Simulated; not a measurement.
**AlN (F-43m): Sb_Al, q = +2**

Wanted: the geometry of Sb_Al at charge +2 in AlN (F-43m), and the states that it brings. We take a cell of 54 host atoms with 1 Al taken out and 1 Sb put in.

Method: plane-wave PAW DFT, r2SCAN; relaxation and single points of a defect supercell at fixed charge in a uniform background.

## (1) Starting point

The cell holds 54 atoms: 26 Al, 27 N and 1 Sb. Its edges and angles: a = 9.269 Å, b = 9.269 Å, c = 9.269 Å, α = 60.0°, β = 60.0°, γ = 60.0°. It derives from AlN (space group F-43m). Nearest the centre at fractional (0.333, 0.667, 0.667): Sb35 at 0.00 Å, N34 at 1.89 Å, N30 at 1.89 Å, N18 at 1.89 Å, N36 at 1.89 Å, Al23 at 3.09 Å, Al31 at 3.09 Å, Al5 at 3.09 Å. The cell carries charge +2.

Structure file:

```xyz
54
Lattice="0.0000 6.5542 6.5542 6.5542 0.0000 6.5542 6.5542 6.5542 0.0000" Properties=species:S:1:pos:R:3 pbc="T T T"
Al    0.0000    0.0000    0.0000
N     1.0924    1.0924    1.0924
Al    2.1847    2.1847    0.0000
N     3.2771    3.2771    1.0924
Al    4.3695    4.3695    0.0000
N     5.4618    5.4618    1.0924
Al    2.1847    0.0000    2.1847
N     3.2771    1.0924    3.2771
Al    4.3695    2.1847    2.1847
N     5.4618    3.2771    3.2771
Al    6.5542    4.3695    2.1847
N     7.6466    5.4618    3.2771
Al    4.3695    0.0000    4.3695
N     5.4618    1.0924    5.4618
Al    6.5542    2.1847    4.3695
N     7.6466    3.2771    5.4618
Al    8.7389    4.3695    4.3695
N     9.8313    5.4618    5.4618
Al    0.0000    2.1847    2.1847
N     1.0924    3.2771    3.2771
Al    2.1847    4.3695    2.1847
N     3.2771    5.4618    3.2771
Al    4.3695    6.5542    2.1847
N     5.4618    7.6466    3.2771
Al    2.1847    2.1847    4.3695
N     3.2771    3.2771    5.4618
Al    4.3695    4.3695    4.3695
N     5.4618    5.4618    5.4618
Al    6.5542    6.5542    4.3695
N     7.6466    7.6466    5.4618
Al    4.3695    2.1847    6.5542
N     5.4618    3.2771    7.6466
Al    6.5542    4.3695    6.5542
N     7.6466    5.4618    7.6466
Sb    8.7389    6.5542    6.5542
N     9.8313    7.6466    7.6466
Al    0.0000    4.3695    4.3695
N     1.0924    5.4618    5.4618
Al    2.1847    6.5542    4.3695
N     3.2771    7.6466    5.4618
Al    4.3695    8.7389    4.3695
N     5.4618    9.8313    5.4618
Al    2.1847    4.3695    6.5542
N     3.2771    5.4618    7.6466
Al    4.3695    6.5542    6.5542
N     5.4618    7.6466    7.6466
Al    6.5542    8.7389    6.5542
N     7.6466    9.8313    7.6466
Al    4.3695    4.3695    8.7389
N     5.4618    5.4618    9.8313
Al    6.5542    6.5542    8.7389
N     7.6466    7.6466    9.8313
Al    8.7389    8.7389    8.7389
N     9.8313    9.8313    9.8313
```

Known beforehand: the electronic dielectric constant, 4.64, and the static one, 8.51, computed on the host (DFPT, PBEsol, on the r2SCAN cell), and a cell off the functional's own equilibrium shifts the ionic part.

The cell's shortest repeat is 9.3 Å.

## (2) Relaxation, r2SCAN

Each atom starts 0.05 Å or so off its site in a random direction: a symmetric start keeps its symmetry, and would miss off-centre moves and Jahn–Teller distortions. Forces are taken at one point at (¼, ¼, ¼). The cell holds 2 electrons fewer than the neutral one, with a uniform background that keeps it neutral on the whole.

The input, qp2.relax/input.yaml:

```yaml
crystal:
  lattice:
    - [0.0, 6.55418986, 6.55418986]
    - [6.55418986, 0.0, 6.55418986]
    - [6.55418986, 6.55418986, 0.0]
  atoms:
    - { symbol: Al, position: [0.0, 0.0, 0.0] }
    - { symbol: "N", position: [0.08333333, 0.08333333, 0.08333333] }
    - { symbol: Al, position: [0.0, 0.0, 0.33333333] }
    - { symbol: "N", position: [0.08333333, 0.08333333, 0.41666667] }
    - { symbol: Al, position: [0.0, 0.0, 0.66666667] }
    - { symbol: "N", position: [0.08333333, 0.08333333, 0.75] }
    - { symbol: Al, position: [0.0, 0.33333333, 0.0] }
    - { symbol: "N", position: [0.08333333, 0.41666667, 0.08333333] }
    - { symbol: Al, position: [0.0, 0.33333333, 0.33333333] }
    - { symbol: "N", position: [0.08333333, 0.41666667, 0.41666667] }
    - { symbol: Al, position: [0.0, 0.33333333, 0.66666667] }
    - { symbol: "N", position: [0.08333333, 0.41666667, 0.75] }
    - { symbol: Al, position: [0.0, 0.66666667, 0.0] }
    - { symbol: "N", position: [0.08333333, 0.75, 0.08333333] }
    - { symbol: Al, position: [0.0, 0.66666667, 0.33333333] }
    - { symbol: "N", position: [0.08333333, 0.75, 0.41666667] }
    - { symbol: Al, position: [0.0, 0.66666667, 0.66666667] }
    - { symbol: "N", position: [0.08333333, 0.75, 0.75] }
    - { symbol: Al, position: [0.33333333, 0.0, 0.0] }
    - { symbol: "N", position: [0.41666667, 0.08333333, 0.08333333] }
    - { symbol: Al, position: [0.33333333, 0.0, 0.33333333] }
    - { symbol: "N", position: [0.41666667, 0.08333333, 0.41666667] }
    - { symbol: Al, position: [0.33333333, 0.0, 0.66666667] }
    - { symbol: "N", position: [0.41666667, 0.08333333, 0.75] }
    - { symbol: Al, position: [0.33333333, 0.33333333, 0.0] }
    - { symbol: "N", position: [0.41666667, 0.41666667, 0.08333333] }
    - { symbol: Al, position: [0.33333333, 0.33333333, 0.33333333] }
    - { symbol: "N", position: [0.41666667, 0.41666667, 0.41666667] }
    - { symbol: Al, position: [0.33333333, 0.33333333, 0.66666667] }
    - { symbol: "N", position: [0.41666667, 0.41666667, 0.75] }
    - { symbol: Al, position: [0.33333333, 0.66666667, 0.0] }
    - { symbol: "N", position: [0.41666667, 0.75, 0.08333333] }
    - { symbol: Al, position: [0.33333333, 0.66666667, 0.33333333] }
    - { symbol: "N", position: [0.41666667, 0.75, 0.41666667] }
    - { symbol: Sb, position: [0.33333333, 0.66666667, 0.66666667] }
    - { symbol: "N", position: [0.41666667, 0.75, 0.75] }
    - { symbol: Al, position: [0.66666667, 0.0, 0.0] }
    - { symbol: "N", position: [0.75, 0.08333333, 0.08333333] }
    - { symbol: Al, position: [0.66666667, 0.0, 0.33333333] }
    - { symbol: "N", position: [0.75, 0.08333333, 0.41666667] }
    - { symbol: Al, position: [0.66666667, 0.0, 0.66666667] }
    - { symbol: "N", position: [0.75, 0.08333333, 0.75] }
    - { symbol: Al, position: [0.66666667, 0.33333333, 0.0] }
    - { symbol: "N", position: [0.75, 0.41666667, 0.08333333] }
    - { symbol: Al, position: [0.66666667, 0.33333333, 0.33333333] }
    - { symbol: "N", position: [0.75, 0.41666667, 0.41666667] }
    - { symbol: Al, position: [0.66666667, 0.33333333, 0.66666667] }
    - { symbol: "N", position: [0.75, 0.41666667, 0.75] }
    - { symbol: Al, position: [0.66666667, 0.66666667, 0.0] }
    - { symbol: "N", position: [0.75, 0.75, 0.08333333] }
    - { symbol: Al, position: [0.66666667, 0.66666667, 0.33333333] }
    - { symbol: "N", position: [0.75, 0.75, 0.41666667] }
    - { symbol: Al, position: [0.66666667, 0.66666667, 0.66666667] }
    - { symbol: "N", position: [0.75, 0.75, 0.75] }
  host:
    repeats: [3, 3, 3]
    atoms:
      - { symbol: Al, position: [0.0, 0.0, 0.0] }
      - { symbol: "N", position: [0.25, 0.25, 0.25] }
total_charge: 2
basis:
  ecutwfc: 500
  xc_grid: 2
hamiltonian:
  xc: r2scan
  pseudopotentials: { kind: paw, paw: { folder: soft_1 } }
kpoints:
  mp_grid: { grid: [1, 1, 1], shift: [0.25, 0.25, 0.25] }
scf:
  occupations: { method: fixed }
  max_iter: 100
output:
  forces: true
  charged_corrections:
    epsilon: 4.64
    static_epsilon: 8.51
    defect_position: [0.333333, 0.666667, 0.666667]
relax:
  f_tol: 0.02
  max_steps: 80
  random_displacement: { amplitude: 0.05, seed: 112 }
checkpoint:
  write: "../qp2.relax.run"
  compress: false
  write_wavefunctions: true
  write_every: 100000
```

Run with:

```
> dft run input.yaml --threads 4 --pin off --max-ram 7536MiB --backend cpu --events-out ev --progress --plain --runs-dir out
```

Numbers of over 12 decimals in the logs are rounded to 6 here.

The program printed:

```text
[... repeated set-up lines and file paths are left out, and long positions are rounded to six places ...]
Engine: dft, aarch64-unknown-linux-gnu
Pseudopotentials: kind: paw
Pseudopotential: Al, paw, valence charge 3, recommended cutoff 500 eV (meta_gga), soft_1/Al.paw
Pseudopotential: N, paw, valence charge 5, recommended cutoff 500 eV (meta_gga), soft_1/N.paw
Pseudopotential: Sb, paw, valence charge 15, recommended cutoff 500 eV (meta_gga), soft_1/Sb.paw
Functional definition: r2SCAN
  parameter k0 = 0.174
  parameter k1 = 0.065
  parameter a1 = 4.9479
  exchange = r2scan_x(k0 = k0, k1 = k1, a1 = a1)
  correlation = r2scan_c
Crystal: 54 atoms, lattice volume = 563.102 Å³
Basis set: ecut = 500 eV, 14331 PW (Γ), exchange–correlation on 144×144×144 points (8 copies of the dense FFT grid, shifted against one another)
Bands: 167, of which v1, the nominal top of the filled ones, is band 113 counted from 1 (112 counted from 0)
Symmetry: 1 space group operations
k-points: 1
Non-local potential: Al, projectors of the file, l = 0: 2, l = 1: 2, l = 2: 1
Non-local potential: N, projectors of the file, l = 0: 2, l = 1: 2, l = 2: 1
Non-local potential: Sb, projectors of the file, l = 0: 2, l = 1: 2, l = 2: 2, l = 3: 1
PAW form: soft (Blöchl's): semilocal exchange-correlation on the pseudo side does not see the compensation charge
PAW frozen core: Al, regenerated for the run's functional (the file was generated under x = pbe(κ = 0.804, μ = 0.219515), c = pbe(β = 0.066725))
PAW frozen core: N, regenerated for the run's functional (the file was generated under x = pbe(κ = 0.804, μ = 0.219515), c = pbe(β = 0.066725))
PAW frozen core: Sb, regenerated for the run's functional (the file was generated under x = pbe(κ = 0.804, μ = 0.219515), c = pbe(β = 0.066725))
PAW one-centre angular grid: Al, 302 points (default); XC on 160 Gauss nodes
PAW one-centre angular grid: N, 302 points (default); XC on 160 Gauss nodes
PAW one-centre angular grid: Sb, 590 points (default); XC on 160 Gauss nodes
Initial density: superposition of atomic densities (chi_scale 0.1, normalization cell, long waves kept (reshape's long-wave potential 0.13 eV rms))
Initial wavefunctions: pseudopotential atomic-orbital guess
Functional: x = r2scan, c = r2scan; τ floored in thin density (d = 2e-4 eV/Å³)
SCF iter   1: F=—  HF=-31069.751301 eV  |F-HF|=—  |Δ(HF+E_count)|=         —  Δρ=1.46e-1  dr2=1.47e2  dr2_τ=1.58e1  ethr=3.10e-3  ⟨swp⟩=5.0  Hψ=680  notcnv=0  defer=51
preconditioner: auto → Resta (q_TF=auto, 2.343 Å⁻¹)  ε∞=3.2  [insulator: Δε(μ)=5.081 eV  Ē_g=15.359 eV  n_scr=112 (ndim 8)  ℏωp=23.0 eV  f_vac=0.000  ε∞_Penn≈3.2]
SCF iter   2: F=—  HF=-31032.047484 eV  |F-HF|=—  |Δ(HF+E_count)|=    3.77e1  Δρ=4.92e-2  dr2=9.60e0  dr2_τ=3.19e0  ethr=3.10e-3  ⟨swp⟩=3.0  Hψ=326  notcnv=0  defer=51
SCF iter   3: F=—  HF=-31034.619273 eV  |F-HF|=—  |Δ(HF+E_count)|=    2.57e0  Δρ=2.51e-2  dr2=2.31e0  dr2_τ=1.21e-1  ethr=3.10e-3  ⟨swp⟩=3.0  Hψ=291  notcnv=0  defer=51
SCF iter   4: F=—  HF=-31034.905073 eV  |F-HF|=—  |Δ(HF+E_count)|=   2.86e-1  Δρ=2.89e-3  dr2=3.82e-2  dr2_τ=6.10e-3  ethr=1.02e-3  ⟨swp⟩=3.0  Hψ=233  notcnv=0  defer=51
SCF iter   5: F=—  HF=-31034.903363 eV  |F-HF|=—  |Δ(HF+E_count)|=   1.71e-3  Δρ=1.02e-3  dr2=5.04e-3  dr2_τ=9.46e-4  ethr=1.69e-5  ⟨swp⟩=3.0  Hψ=286  notcnv=0  defer=52
SCF iter   6: F=—  HF=-31034.903158 eV  |F-HF|=—  |Δ(HF+E_count)|=   2.05e-4  Δρ=2.38e-4  dr2=3.35e-4  dr2_τ=2.39e-5  ethr=2.23e-6  ⟨swp⟩=2.0  Hψ=227  notcnv=0  defer=52
SCF iter   7: F=—  HF=-31034.903249 eV  |F-HF|=—  |Δ(HF+E_count)|=   9.08e-5  Δρ=7.95e-5  dr2=3.27e-5  dr2_τ=4.87e-6  ethr=1.48e-7  ⟨swp⟩=2.0  Hψ=225  notcnv=0  defer=52
SCF iter   8: F=-31034.903247 eV  HF=-31034.903248 eV  |F-HF|=8.19e-7  |Δ(HF+E_count)|=   1.63e-6  Δρ=2.38e-5  dr2=2.57e-6  dr2_τ=4.68e-7  ethr=4.42e-9  ⟨swp⟩=4.0  Hψ=505  notcnv=0
SCF 1 converged in 8 iterations: F = -31034.903247 eV  dr2 = 2.57e-6
  greatest PAW one-centre occupation: 0.996 electrons in one spin orbital (limit 2), on the Sb atom at site 34 (counted from 0), in its partial waves of l = 2
relax step   1: F+E_penalty+E_count = -31034.90324676 eV  Δ(F+E_penalty+E_count) = +0.000e0 eV  max|allowed force component| = 2.324e0 eV/Å  Δτ_max = 0.0000 Å  (8 SCF iters, dr2 threshold 1.00e-5 eV, accepted)
[... the SCF cycles and remarks between the steps are left out from here to the last step ...]
relax step   2: F+E_penalty+E_count = -31037.08146147 eV  Δ(F+E_penalty+E_count) = -2.178e0 eV  max|allowed force component| = 1.274e0 eV/Å  Δτ_max = 0.1085 Å  (6 SCF iters, dr2 threshold 1.00e-4 eV, accepted)
relax step   3: F+E_penalty+E_count = -31037.54936781 eV  Δ(F+E_penalty+E_count) = -4.679e-1 eV  max|allowed force component| = 1.466e-1 eV/Å  Δτ_max = 0.0421 Å  (5 SCF iters, dr2 threshold 1.00e-4 eV, accepted)
relax step   4: F+E_penalty+E_count = -31037.52386925 eV  Δ(F+E_penalty+E_count) = +2.550e-2 eV  max|allowed force component| = 3.100e-1 eV/Å  Δτ_max = 0.0484 Å  (6 SCF iters, dr2 threshold 1.34e-6 eV, rejected (line search))
SCF iter   1: F=—  HF=-31037.554362 eV  |F-HF|=—  |Δ(HF+E_count)|=         —  Δρ=2.90e-3  dr2=2.91e-2  dr2_τ=7.29e-2  ethr=1.23e-4  ⟨swp⟩=5.0  Hψ=339  notcnv=0  defer=51
SCF iter   2: F=—  HF=-31037.553934 eV  |F-HF|=—  |Δ(HF+E_count)|=   4.28e-4  Δρ=1.36e-3  dr2=6.96e-3  dr2_τ=4.51e-4  ethr=1.29e-5  ⟨swp⟩=3.0  Hψ=292  notcnv=0  defer=52
SCF iter   3: F=—  HF=-31037.553160 eV  |F-HF|=—  |Δ(HF+E_count)|=   7.74e-4  Δρ=4.41e-4  dr2=9.28e-4  dr2_τ=1.87e-4  ethr=3.08e-6  ⟨swp⟩=2.0  Hψ=232  notcnv=0  defer=52
SCF iter   4: F=—  HF=-31037.553148 eV  |F-HF|=—  |Δ(HF+E_count)|=   1.18e-5  Δρ=1.43e-4  dr2=6.68e-5  dr2_τ=6.72e-6  ethr=4.11e-7  ⟨swp⟩=2.0  Hψ=230  notcnv=0  defer=50
SCF iter   5: F=—  HF=-31037.552954 eV  |F-HF|=—  |Δ(HF+E_count)|=   1.94e-4  Δρ=3.53e-5  dr2=6.32e-6  dr2_τ=4.98e-7  ethr=2.95e-8  ⟨swp⟩=2.0  Hψ=214  notcnv=0  defer=50
SCF iter   6: F=—  HF=-31037.552955 eV  |F-HF|=—  |Δ(HF+E_count)|=   1.19e-6  Δρ=1.08e-5  dr2=6.09e-7  dr2_τ=1.01e-7  ethr=2.80e-9  ⟨swp⟩=2.0  Hψ=230  notcnv=0  defer=50
SCF iter   7: F=-31037.552955 eV  HF=-31037.552955 eV  |F-HF|=1.77e-8  |Δ(HF+E_count)|=   1.65e-8  Δρ=3.64e-6  dr2=4.41e-8  dr2_τ=5.31e-9  ethr=4.42e-11  ⟨swp⟩=4.0  Hψ=505  notcnv=0
SCF 5 converged in 7 iterations: F = -31037.552955 eV  dr2 = 4.41e-8
relax step   5: F+E_penalty+E_count = -31037.55295535 eV  Δ(F+E_penalty+E_count) = -3.588e-3 eV  max|allowed force component| = 1.800e-2 eV/Å  Δτ_max = 0.0074 Å  (7 SCF iters, accepted)
NSCF: frozen V_eff on 1 k-points
the band table was solved once a step of the walk had ended and its energy, with any forces and stress, was formed, with the checks that follow a solve (990 applications of the Hamiltonian). They found nothing against the state; [...]
iter 1 solved again at ethr=1.95e-11 eV; its pass at ethr=3.10e-3 eV (dr2=4.41e-8 eV) is discarded
SCF iter   1: F=—  HF=-31037.552955 eV  |F-HF|=—  |Δ(HF+E_count)|=         —  Δρ=3.64e-6  dr2=4.41e-8  dr2_τ=5.31e-9  ethr=1.95e-11  ⟨swp⟩=1.0  Hψ=467  notcnv=0
SCF iter   2: F=-31037.552955 eV  HF=-31037.552955 eV  |F-HF|=8.05e-9  |Δ(HF+E_count)|=   1.97e-8  Δρ=1.93e-6  dr2=1.15e-8  dr2_τ=6.25e-10  ethr=1.95e-11  ⟨swp⟩=3.0  Hψ=397  notcnv=0
SCF 6 converged in 2 iterations: F = -31037.552955 eV  dr2 = 1.15e-8
NSCF: frozen V_eff on 1 k-points
the band table was solved once a step of the walk had ended and its energy, with any forces and stress, was formed, with the checks that follow a solve (654 applications of the Hamiltonian). They found nothing against the state; [...]
SCF converged after 2 iterations
Free energy (F): -31037.552955 eV
Harris-Foulkes:  -31037.552955 eV  (|F-HF|=8.05e-9)
Internal energy: -31037.552955 eV  (E = F + TS)
E sigma→0 (E₀):  -31037.552955 eV
Fermi energy:    7.152006 eV
--- Per-component energies (eV) ---
  E_band       = 154.610268
  E_kinetic    = 4383.721825
  E_local      = -7783.765505  (includes V_loc(G=0)·N_el)
  E_nonlocal   = 1558.563335
  E_hartree    = 3039.909334
  E_xc         = -2636.297320
  E_vxc        = -3218.724312  (∫ρ·V_xc dr)
  E_paw        = -20430.751860  (= ΣΔE_a)
  E_vpaw       = -1037.029353  (= ΣTr[D̂ρ^β])
  E_aug_tail   = -0.000141  (compensation charges beyond the density's cutoff)
  E_vtau       = 172.025748  (kinetic-family band-sum trace: ∫τ·v_τ [+ j·A + Jᵃ·Aᵃ] dr)
  E_ewald      = -9167.077620
  E_core_change = -1.855003  (= ΣΔE_core)
  E_smearing   = -0.000000  (= −TS)
  E_closure    = -0.000000  (closes the sum)
  E_deformation_potential = 35.121709  (in the stress; not in F)
  Σ components = -31037.552955   (vs F -31037.552955, Δ=0.00e0)
--- Forces (eV/Å), atoms counted from 1 ---
  atom   1  Al     0.00312373    -0.00773745    -0.00734796
  atom   2  N      0.00076467    -0.00222354    -0.00268459
  [... 2 atoms left out ...]
  atom   5  Al     0.00839936    -0.00449572     0.01112877
  [... 7 atoms left out ...]
  atom  13  Al     0.01221208     0.00200116    -0.00302529
  [... 4 atoms left out ...]
  atom  18  N     -0.01085799     0.00605207     0.00717940
  [... 4 atoms left out ...]
  atom  23  Al    -0.00112277     0.00856997     0.00017400
  [... 6 atoms left out ...]
  atom  30  N      0.00927765    -0.00174563     0.00817059
  atom  31  Al     0.00240140    -0.00251572     0.00080785
  [... 2 atoms left out ...]
  atom  34  N      0.00564736     0.00400212    -0.00472818
  atom  35  Sb    -0.00256706    -0.00311585     0.01001430
  atom  36  N     -0.00044530     0.00018322     0.00068366
  [... 16 atoms left out ...]
  atom  53  Al     0.00758173    -0.01200180    -0.00241913
  [... 1 atom left out ...]
  max |Σ_I F_I| component: 3.27e-2 eV/Å
--- Charged-cell corrections in eV (Makov–Payne, q = +2.000 e, ε = 8.510) ---
  F (periodic)     = -31037.552955  (uncorrected; the corrections below are reported, never added to it)
  E_corr1          = +1.183667  (monopole, q²α_M/2εL)
  F Makov-Payne    = -31036.369288  (F + E_corr1; no measured alignment; for a localised charge, not one spread in a band: unchecked)
  no potential alignment in this run, which stands beside a crystal: run the host's input off dft write-host-input, and read the two finished runs by dft place-levels (neither reads a slab, a wire or a sheet, whose cell leaves a vacuum)
--- Band table (eV) ---
  k-point 0: bands = ["-22.7548", "-22.7547", "-22.7533", "-22.6112", [... 159 left out ...] "18.3000", "18.3016", "18.8226", "18.9386"]
--- Relaxed structure (5 steps of the walk, 4 accepted, 0 SCFs on fresh bases) ---
  F+E_penalty+E_count = -31037.55295535 eV   max|allowed force component| = 1.800e-2 eV/Å
  atoms:
    - { symbol: Al, position: [-0.000920, -0.000322, 0.001164] }
    - { symbol: N, position: [0.083642, 0.082317, 0.083784] }
    [... 2 atoms left out ...]
    - { symbol: Al, position: [-0.005002, 0.007704, 0.664917] }
    [... 7 atoms left out ...]
    - { symbol: Al, position: [-0.004945, 0.663400, 0.009186] }
    [... 4 atoms left out ...]
    - { symbol: N, position: [0.073300, 0.752154, 0.753628] }
    [... 4 atoms left out ...]
    - { symbol: Al, position: [0.331090, 0.008571, 0.665026] }
    [... 6 atoms left out ...]
    - { symbol: N, position: [0.419730, 0.405642, 0.753578] }
    - { symbol: Al, position: [0.331153, 0.663565, 0.009995] }
    [... 2 atoms left out ...]
    - { symbol: N, position: [0.419689, 0.752120, 0.407227] }
    - { symbol: Sb, position: [0.333747, 0.666070, 0.667678] }
    - { symbol: N, position: [0.420939, 0.753351, 0.754825] }
    [... 16 atoms left out ...]
    - { symbol: Al, position: [0.676192, 0.663521, 0.665029] }
    [... 1 atom left out ...]
```

Elapsed: 47 s, on 4 threads of Arm Neoverse V1, shared host; peak memory 1.2 GiB.

Relaxation path:

| step | energy less that of the first step (eV) | largest force component (eV/Å) |
| --- | --- | --- |
| 1 | 0.0000 | 2.3240 |
| 2 | -2.1782 | 1.2739 |
| 3 | -2.6461 | 0.1466 |
| 4 | -2.6206 | 0.3100 |
| 5 | -2.6497 | 0.0180 |

Relaxation step 4 was tried and not accepted.

The atoms that moved most (Å, from the sites as typed, ahead of the random displacement, the mean shift of all atoms taken out):

| atom | dx | dy | dz | length |
| --- | --- | --- | --- | --- |
| N36 | 0.057 | 0.057 | 0.057 | 0.099 |
| N30 | -0.046 | 0.041 | -0.045 | 0.076 |
| N18 | 0.041 | -0.045 | -0.045 | 0.075 |
| N34 | -0.045 | -0.045 | 0.041 | 0.075 |
| Al53 | -0.028 | 0.049 | 0.049 | 0.075 |
| Al23 | 0.049 | -0.028 | 0.048 | 0.074 |
| Al31 | 0.048 | 0.049 | -0.028 | 0.074 |
| Al29 | -0.046 | -0.033 | -0.046 | 0.073 |

The largest force component ends at 0.0180 eV/Å, within the tolerance of 0.02 eV/Å. The energy fell by 2.65 eV, counted from the randomly displaced start.

Neighbours of Sb35 at the end:

| atom | distance (Å) |
| --- | --- |
| N30 | 1.971 |
| N18 | 1.971 |
| N34 | 1.971 |
| N36 | 1.980 |
| Al31 | 3.149 |
| Al53 | 3.150 |
| Al23 | 3.150 |
| Al25 | 3.152 |
| Al13 | 3.152 |
| Al47 | 3.153 |
| Al21 | 3.153 |
| Al5 | 3.153 |
| Al51 | 3.154 |
| Al17 | 3.163 |
| Al29 | 3.163 |
| Al33 | 3.164 |

(Continued in part 2 of 2.)

[Logs are printed without paths, hosts, clocks, repeated set-up lines and the standing remarks that a program may print on its own settings, such as how far it seeks lower states.]

[Hosts, paths, dates, database ids (printed as entryN), source tags and the programs' standing remarks are cut or masked in the printed files.]

[A defect's name tells the site on which it was built; relaxed atoms can leave that site.]

[For some hosts the program warned that the k-mesh of the response run may be too coarse for force constants and the static dielectric constant; such warnings are not shown here.]
